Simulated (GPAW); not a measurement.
Te2Mo, treated twice.

The cell holds 3 atoms: 2 Te and 1 Mo. Its edges and angles: a = 3.518 Å, b = 3.518 Å, c = 14.600 Å, α = 90.0°, β = 90.0°, γ = 120.0°. It derives from Te2Mo. Vacuum lies along c.

```xyz
3
Lattice="3.5182 0.0000 0.0000 -1.7591 3.0469 0.0000 0.0000 0.0000 14.6000" Properties=species:S:1:pos:R:3
Te    0.0000    2.0312    5.4974
Te    0.0000    2.0312    9.1026
Mo    1.7591    1.0156    7.3000
```

 Spin-orbit coupling is left out unless a run names it.

The first (GPAW, one-shot HSE06 on PBE, PAW, 12×12×1 mesh, static) moved the gap on the mesh from 1.13 eV to 1.59 eV.

Q: What gap does the second give (GPAW, G0W0 on PBE, extrapolated in the cutoff, PAW, 12×12×1 mesh, screening to 80 eV, full frequency, Hilbert transform)?

1.80 eV, that is +0.21 eV from the first. The hybrid holds a fixed share of exchange, while G0W0 computes the screening of this system.

These stock PAW sets were not made for GW; the filled d or f shell of Te lies in the frozen core, which bears on start and correction.

In the G0W0, extrapolated in the cutoff run levels were corrected at 2 k points alone, so a gap called «on the mesh» is the least over those, and an edge elsewhere would be missed.

Measured cost of this study's runs, whether or not they are used above (GPAW, Te2Mo, 3 atoms, k-mesh 12×12×1, cutoff 450 eV), all on 4 MPI ranks of Arm Neoverse V1, shared host:

| run | level | bands | screening cutoff | frequencies | wall time |
| --- | --- | --- | --- | --- | --- |
| SCF | PBE | – | – | – | 11 s |
| states at fixed density | PBE | 264 | – | – | 3 min |
| hybrid levels | HSE06 on PBE | – | – | – | 6.4 s |
| G0W0 | PBE | – | 80 eV | full frequency | 22 min |

Each time is that of one step. Some steps read the files of earlier runs, which need not all be listed here.

[Paths, hosts, dates, memory and timing lines, banners, echoed tables and standing remarks are left out of the program output.]

[Logs are printed without paths, hosts, clocks, repeated set-up lines and the standing remarks that a program may print on its own settings, such as how far it seeks lower states.]

[Runs of the session that timed out or met a known fault of the program may be left out.]

[Hosts, paths, dates, database ids (printed as entryN), source tags and the programs' standing remarks are cut or masked in the printed files.]
